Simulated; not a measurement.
## Optical response of BeTe

Aim: the dielectric function of BeTe, and the optical constants that follow from it. The cell comes from an older database entry, whose edges can differ from later determinations, mostly by under a per cent.

Calculated with an electronic-structure code; DFT, PBE, plane-wave PAW, default files, scalar-relativistic, independent-particle optical response without local fields.

Report form: the programs' logs are mostly left out.

The database entry behind the starting cell differs from later determinations by our own check (an axis about 1.5 % short against later determinations), so it need not match the best structure at ambient conditions.

## Step 1: The structure

The structure is cubic, space group F-43m (No. 216). Conventional cell: a = 5.540 Å, b = 5.540 Å, c = 5.540 Å, α = 90.00°, β = 90.00°, γ = 90.00°. Nearest to Te lie 4 Be at 2.40 Å. Nearest to Be lie 4 Te at 2.40 Å. Farther neighbours and most contacts between anions are not listed.

## Step 2: Ground state and bands

First the ground state: is it a metal or has it a gap?

This step: DFT, PBE, plane-wave PAW, default files, scalar-relativistic, ground state.

input.yaml reads:

```yaml
crystal:
  lattice:
    - [0.0, 2.77, 2.77]
    - [2.77, 0.0, 2.77]
    - [2.77, 2.77, 0.0]
  atoms:
    - { symbol: Te, position: [0.75, 0.75, 0.75] }
    - { symbol: Be, position: [0.0, 0.0, 0.0] }
kpoints:
  mp_grid: { grid: [7, 7, 7] }
  band_path:
    path:
      - [[0.0, 0.0, 0.0], [0.5, 0.0, 0.5], [0.5, 0.25, 0.75], [0.375, 0.375, 0.75], [0.0, 0.0, 0.0], [0.5, 0.5, 0.5], [0.625, 0.25, 0.625], [0.5, 0.25, 0.75], [0.5, 0.5, 0.5], [0.375, 0.375, 0.75]]
      - [[0.625, 0.25, 0.625], [0.5, 0.0, 0.5]]
    npoints: 6
scf:
  occupations: { method: fermi_dirac, width: 0.05 }
  n_extra_bands: 6
hamiltonian:
  xc: pbe
  pseudopotentials: { kind: paw }
output:
  forces: true
  stress: true
  populations: true
  write_bands: true
  write_density: true
  write_potential: true
  elf: true
  volumetric_format: npy
```

Run with:

```sh
$ dft run input.yaml --threads 4 --pin off --max-ram 8192MiB --backend cpu --events-out ev --progress --plain --runs-dir out
```

Run time: 0.65 s. Hardware: 4 threads of AMD EPYC 9R14 (Zen 4), shared host; peak memory 0.4 GiB.

Numbers from this step:

- free energy: -7073.4064 eV
- Fermi energy: 9.039 eV
- gap by band count: 1.925 eV
- electrons: 18
- symmetry operations: 24
- pressure: 4.289 GPa
- gap on the k-mesh: 1.925 eV
- volume: 42.51 Å³
- gap on the path: 1.863 eV
- least direct gap on the path: 3.586 eV

There is a gap, 1.86 eV on the path, so no carriers' term is needed. The cell is left with a pressure of 4.3 GPa, as it stands unrelaxed at this level.

Electronic bands along the path, in eV, zero at the Fermi level; v1 is the highest filled band, c1 the lowest empty one:

```csv
point,v4,v3,v2,v1,c1,c2,c3,c4
Γ,-13.58,-0.95,-0.95,-0.95,2.64,2.64,2.64,3.25
halfway,-12.78,-3.94,-2.75,-2.75,1.59,3.49,5.66,5.66
X,-11.57,-6.32,-3.77,-3.77,0.92,1.67,9.12,9.12
halfway,-11.55,-6.11,-4.29,-4.11,2.02,2.67,7.57,7.75
W,-11.53,-5.74,-4.90,-4.39,4.39,4.59,4.73,5.46
halfway,-11.57,-5.86,-5.01,-3.85,2.63,4.47,6.07,6.54
K,-11.59,-5.94,-5.10,-3.34,1.70,4.38,7.15,7.52
halfway,-12.71,-4.64,-3.37,-1.67,3.21,3.75,4.38,5.49
Γ,-13.58,-0.95,-0.95,-0.95,2.64,2.64,2.64,3.25
halfway,-12.98,-4.43,-1.67,-1.67,2.50,3.57,3.57,6.35
L,-12.11,-6.80,-2.16,-2.16,2.28,3.65,3.65,6.86
halfway,-11.91,-6.46,-3.78,-2.67,2.47,4.61,4.91,6.93
U,-11.59,-5.94,-5.10,-3.34,1.70,4.38,7.15,7.52
halfway,-11.57,-5.86,-5.01,-3.85,2.63,4.47,6.07,6.54
W,-11.53,-5.74,-4.90,-4.39,4.39,4.59,4.73,5.46
halfway,-11.85,-6.35,-4.02,-2.99,3.26,3.52,5.91,7.00
L,-12.11,-6.80,-2.16,-2.16,2.28,3.65,3.65,6.86
halfway,-11.91,-6.46,-3.78,-2.67,2.47,4.61,4.91,6.93
K,-11.59,-5.94,-5.10,-3.34,1.70,4.38,7.15,7.52
jump to U,-11.59,-5.94,-5.10,-3.34,1.70,4.38,7.15,7.52
halfway,-11.56,-6.21,-4.31,-3.66,1.27,2.37,8.46,8.56
X,-11.57,-6.32,-3.77,-3.77,0.92,1.67,9.12,9.12
```

Electrostatic potential energy in the ac plane of a cell with a along [110], b along [-110] and c along [001] of the cube at fractional y = 0.000, with atoms of Te and Be within 0.2 Å of it. With pseudopotentials it is smooth inside the atoms' cores, unlike the true potential.

Ten even steps from '_' (-25 eV) to '@' (40 eV), each cell a mean:
```
__..==++++++++++==::____..==++++++++++==::__
::--==++++++++++++==::::--==++++++++++++==::
====++++++++++++++++======++++++++++++++++==
++++++++++++++++++++++++++++++++++++++++++++
++++++++++++++++++++++++++++++++++++++++++++
++++++++++++++++++++++++++++++++++++++++++++
++++++++++++++++++++++++++++++++++++++++++++
++++++++======++++++++++++++++======++++++++
++++++==::::::--==++++++++++==::::::--==++++
++++==::--**==::--++++++++==::--**==::--++++
++++--::##@@@@==::==++++++--::##@@@@==::==++
++++--::##@@@@==::==++++++--::##@@@@==::==++
======::--**++::--==========::--**++::--====
__::====::::::--==--..__::====::::::--==--..
____--============::______--============::__
```

ELF in the ac plane of a cell with a along [110], b along [-110] and c along [001] of the cube at fractional y = 0.000, with atoms of Te and Be within 0.2 Å of it. It is the smooth field of the valence electrons, not physical close to the nuclei.

Ten even steps from '0' (0.01) to '9' (0.85), each cell a mean:
```
0134444442001344444420
2221111122222211111222
4321000012443210000124
3210000002232100000022
1100000000111000000001
0000000000000000000000
0001343200000013432000
0024666531000246665310
0146655653001466556530
1365423565113654235651
2565100366325651003663
4785100378547851003785
4897423589648974235896
1699656898316996568983
0278777884002787778840
```

## Step 3: Spectrum

With the density converged, the vertical transitions are summed over the zone.

This step: DFT, PBE, plane-wave PAW, default files, scalar-relativistic, independent-particle optical response without local fields.

input.yaml, the sections that differ from step 2:

```yaml
kpoints:
  mp_grid: { grid: [7, 7, 7] }
scf:
  occupations: { method: fixed }
output:
  optics:
    e_range: [0, 20]
    de: 0.05
    sigma: 0.15
    nscf_kmesh: { grid: [8, 8, 8] }
    bands: { spectra_wanted_up_to: 20 }
# crystal, hamiltonian: as in step 2
```

Elapsed: 3.4 s, on 4 threads; peak memory 0.61 GiB.

Read-outs, printed or worked out from the files:

| Property | Result |
| --- | --- |
| electronic dielectric constant ε∞, mean over x, y and z (by symmetry where fewer were run) | 8.080 |
| absorption onset, first axis (α over 10⁴ cm⁻¹, or the direct gap if that lies higher) | 3.585 eV |
| main peak of Im epsilon, first axis | 5.117 eV |
| photocurrent from vertical transitions in a film 500 nm thick on a perfect mirror (two passes), AM1.5G, no front reflection, all carriers collected | 0.3149 mA/cm² |
| least direct gap on the mesh | 3.585 eV |
| bands summed | 30 |
| spectra valid up to | 28.02 eV |
| program's estimate of the k-sum error in Im epsilon | 0.27 % |
| electrons in the f-sum | 13.23 |

Im ε, any direction against photon energy; read off at these points:

| photon energy (eV) | Im ε, any direction |
| --- | --- |
| 3.00 | 0 |
| 3.50 | 0.384 |
| 4.00 | 6.81 |
| 4.50 | 14.5 |
| 5.00 | 31.0 |
| 5.10 | 36.2 |
| 5.50 | 17.7 |
| 6.00 | 13.5 |
| 6.50 | 9.20 |
| 7.00 | 6.25 |
| 7.50 | 4.65 |
| 8.00 | 3.44 |
| 8.50 | 2.53 |
| 9.00 | 2.43 |
| 9.50 | 1.93 |
| 10.00 | 1.62 |
| 10.50 | 1.44 |
| 11.00 | 1.20 |
| 11.50 | 1.01 |
| 12.00 | 0.910 |
| 12.50 | 0.747 |
| 13.00 | 0.698 |
| 13.50 | 0.619 |
| 14.00 | 0.555 |
| 14.50 | 0.529 |
| 15.00 | 0.496 |
| 15.50 | 0.422 |
| 16.00 | 0.372 |
| 16.50 | 0.302 |
| 17.00 | 0.264 |
| 17.50 | 0.209 |
| 18.00 | 0.162 |
| 18.50 | 0.171 |
| 19.00 | 0.140 |
| 19.50 | 0.163 |
| 20.00 | 0.175 |

Table of Re ε, any direction by photon energy:

photon energy (eV), Re ε, any direction and a bar from the least value:
```
        0        8.1 #################
        1        8.3 #################
        2        9.3 ###################
        3       11.8 #####################
        4       19.1 ##############################
        5       16.7 ###########################
        6       -6.7 
        7       -5.8 #
        8       -4.2 ###
        9       -2.8 #####
       10       -2.0 #####
       11       -1.5 ######
       12       -1.1 #######
       13       -0.7 #######
       14       -0.5 #######
       15       -0.3 #######
       16       -0.2 ########
       17        0.0 ########
       18        0.1 ########
       19        0.3 ########
       20        0.3 ########
```

Values under 1 per cm are given as 1. Table of absorption coefficient, any direction by photon energy:

| photon energy (eV) | absorption coefficient, any direction (1/cm) |
| --- | --- |
| 0.000 | 1 |
| 0.500 | 1 |
| 1.000 | 1 |
| 1.500 | 1 |
| 2.000 | 1 |
| 2.500 | 1 |
| 3.000 | 1 |
| 3.500 | 17179 |
| 4.000 | 3.1e5 |
| 4.500 | 7.1e5 |
| 5.000 | 1.5e6 |
| 5.500 | 2.0e6 |
| 6.000 | 2.0e6 |
| 6.500 | 2.0e6 |
| 7.000 | 1.9e6 |
| 7.500 | 1.8e6 |
| 8.000 | 1.8e6 |
| 8.500 | 1.7e6 |
| 9.000 | 1.6e6 |
| 9.500 | 1.6e6 |
| 10.000 | 1.5e6 |
| 10.500 | 1.5e6 |
| 11.000 | 1.5e6 |
| 11.500 | 1.4e6 |
| 12.000 | 1.4e6 |
| 12.500 | 1.3e6 |
| 13.000 | 1.2e6 |
| 13.500 | 1.2e6 |
| 14.000 | 1.1e6 |
| 14.500 | 1.1e6 |
| 15.000 | 1.0e6 |
| 15.500 | 9.7e5 |
| 16.000 | 8.9e5 |
| 16.500 | 8.1e5 |
| 17.000 | 6.5e5 |
| 17.500 | 6.2e5 |
| 18.000 | 3.5e5 |
| 18.500 | 3.5e5 |
| 19.000 | 2.6e5 |
| 19.500 | 2.8e5 |
| 20.000 | 2.9e5 |

Reflectivity at normal incidence, any direction against photon energy; read off at these points:

```csv
photon energy (eV),"reflectivity at normal incidence, any direction (%)"
0.00,23.0
0.50,23.1
1.00,23.6
1.50,24.4
2.00,25.6
2.50,27.4
3.00,30.1
3.50,35.7
4.00,41.2
4.50,45.9
5.00,56.1
5.25,63.6
5.50,59.0
6.00,59.4
6.50,61.2
7.00,60.8
7.50,60.1
8.00,60.6
8.50,59.1
9.00,55.6
9.50,56.1
10.00,54.0
10.50,52.8
11.00,52.6
11.50,52.2
12.00,49.7
12.50,49.9
13.00,46.0
13.50,44.2
14.00,42.8
14.50,38.2
15.00,36.9
15.50,37.4
16.00,35.1
16.50,36.4
17.00,28.7
17.50,34.1
18.00,18.5
18.50,14.8
19.00,10.6
19.50,8.09
20.00,6.80
```

The loss function −Im 1/ε at q → 0, any direction has structure finer than the step of the table below, so its rows give means over 1 eV, whole bins alone (the curve runs from 0 to 20 eV). Peaks (eV: height): 17.6: 6.35.

Table of loss function −Im 1/ε at q → 0, any direction by energy loss; means over each step:

```csv
energy loss (eV),"loss function −Im 1/ε at q → 0, any direction"
3,9.7e-5
4,0.0151
5,0.0303
6,0.0605
7,0.0858
8,0.120
9,0.180
10,0.241
11,0.320
12,0.449
13,0.676
14,1.02
15,1.44
16,2.16
17,3.57
18,4.14
19,1.84
```

Optical constants at common wavelengths, from n + ik = √ε:

| wavelength (nm) | n | k | R (%) | 1/α |
| --- | --- | --- | --- | --- |
| 1064 | 2.90 | 0.000 | 23.8 | over 1 mm |
| 800 | 2.96 | 0.000 | 24.5 | over 1 mm |
| 532 | 3.14 | 0.000 | 26.7 | over 1 mm |
| 450 | 3.30 | 0.000 | 28.6 | over 1 mm |
| 365 | 3.80 | 0.008 | 34.0 | 3.8 µm |
| 248 | 5.09 | 3.036 | 56.0 | 6.5 nm |
| 193 | 1.61 | 3.096 | 60.8 | 5.0 nm |

Rows near the edge hang on the gap, which this functional as a rule makes too small, and phonon-assisted absorption is left out.

A film 1 µm thick would pass 58 % of daylight and look colourless, dimmed by reflection in transmission (x = 0.318, y = 0.335).

The f-sum over the summed bands holds 13.2 of the cell's 18 electrons outside the frozen cores, 10 of which lie in bands more than 12 eV below the Fermi level, whose transitions come at higher energies. Up to 20 eV the strength has a mean oscillator energy of 6.1 eV, close to the main peak.

## Step 4: Static response with local fields

A static field by perturbation theory: the induced potential is included, and the Born charges come with it.

This step: DFT, PBE, plane-wave PAW, default files, scalar-relativistic, static field response by perturbation theory with local fields.

input.yaml, the sections that differ from step 3:

```yaml
dielectric: {}
# crystal, kpoints, scf, hamiltonian: as in step 3
# output: removed
```

It took 6.8 s on 4 threads; peak memory 0.53 GiB; 24 s of CPU time.

Read-outs, printed or worked out from the files:

* electronic dielectric constant ε∞, mean over x, y and z (by symmetry where fewer were run): 7.547

ε∞ with local fields:

```
7.55 0.00 0.00
0.00 7.55 0.00
0.00 0.00 7.55
```

Diagonal elements. Born, by row:

```
atom  Z*xx (e)  Z*yy (e)  Z*zz (e)
 Te1    -1.219    -1.219    -1.219
 Be2     1.219     1.219     1.219
```

Mean Born charges are Te -1.22 and Be +1.22, against formal valences of -2 and +2. They fall short of the ionic values, as in covalent bonds.

## Step 5: Outcome

```yaml
gap_on_the_path: 1.86 eV
least_direct_gap_on_the_path: 3.59 eV
electronic_dielectric_constant_eps_infinity_mean_over_x_y_and_z_by_symmetry_where_fewer_were_run_independent_particles: 8.08
absorption_onset_first_axis_alpha_over_1e4_cm_minus1_or_the_direct_gap_if_that_lies_higher: 3.59 eV
main_peak_of_im_epsilon_first_axis: 5.12 eV
photocurrent_from_vertical_transitions_in_a_film_500_nm_thick_on_a_perfect_mirror_two_passes_am1p5g_no_front_reflection_all_carriers_collected: 0.315 mA/cm²
electronic_dielectric_constant_eps_infinity_mean_over_x_y_and_z_by_symmetry_where_fewer_were_run_static_response_with_local_fields: 7.55
```

**Reading.** At this level (PBE, independent particles) BeTe has ε∞ = 8.08 (7.55 with local fields) and n = 2.87 at 1550 nm; absorption sets in near 3.6 eV, and Im ε peaks at 5.1 eV. The gap is indirect (1.86 eV), so absorption without phonons can begin only at the direct gap of 3.59 eV. Lines 0.15 eV wide carry a tail of absorption under the direct gap, past the threshold already at 3.46 eV. Absorption passes 10⁴ cm⁻¹ from the direct gap on, 3.59 eV, in the ultraviolet, so the visible is passed, but for phonon-assisted absorption over the indirect gap, which is left out. The f-sum over the summed bands holds 13.2 of the cell's 18 electrons outside the frozen cores, 10 of which lie in bands more than 12 eV below the Fermi level, whose transitions come at higher energies. Up to 20 eV the strength has a mean oscillator energy of 6.1 eV, close to the main peak. A film 1 µm thick would pass 58 % of daylight and look colourless, dimmed by reflection in transmission (x = 0.318, y = 0.335). With local fields and the functional's kernel the static response is 7.55 against 8.08 for independent particles (-7 %). In the base spectrum excitons and phonon-assisted transitions are missing, and so are local fields; PBE gaps are as a rule too small, which pulls the onset down and ε∞ up. In the base run ε includes the program's bounded estimate of what the bands above those summed add. Spin-orbit coupling is left out although heavy atoms are present.

[Logs are printed without paths, hosts, clocks, repeated set-up lines and the standing remarks that a program may print on its own settings, such as how far it seeks lower states.]

[Hosts, paths, dates, database ids (printed as entryN), source tags and the programs' standing remarks are cut or masked in the printed files.]
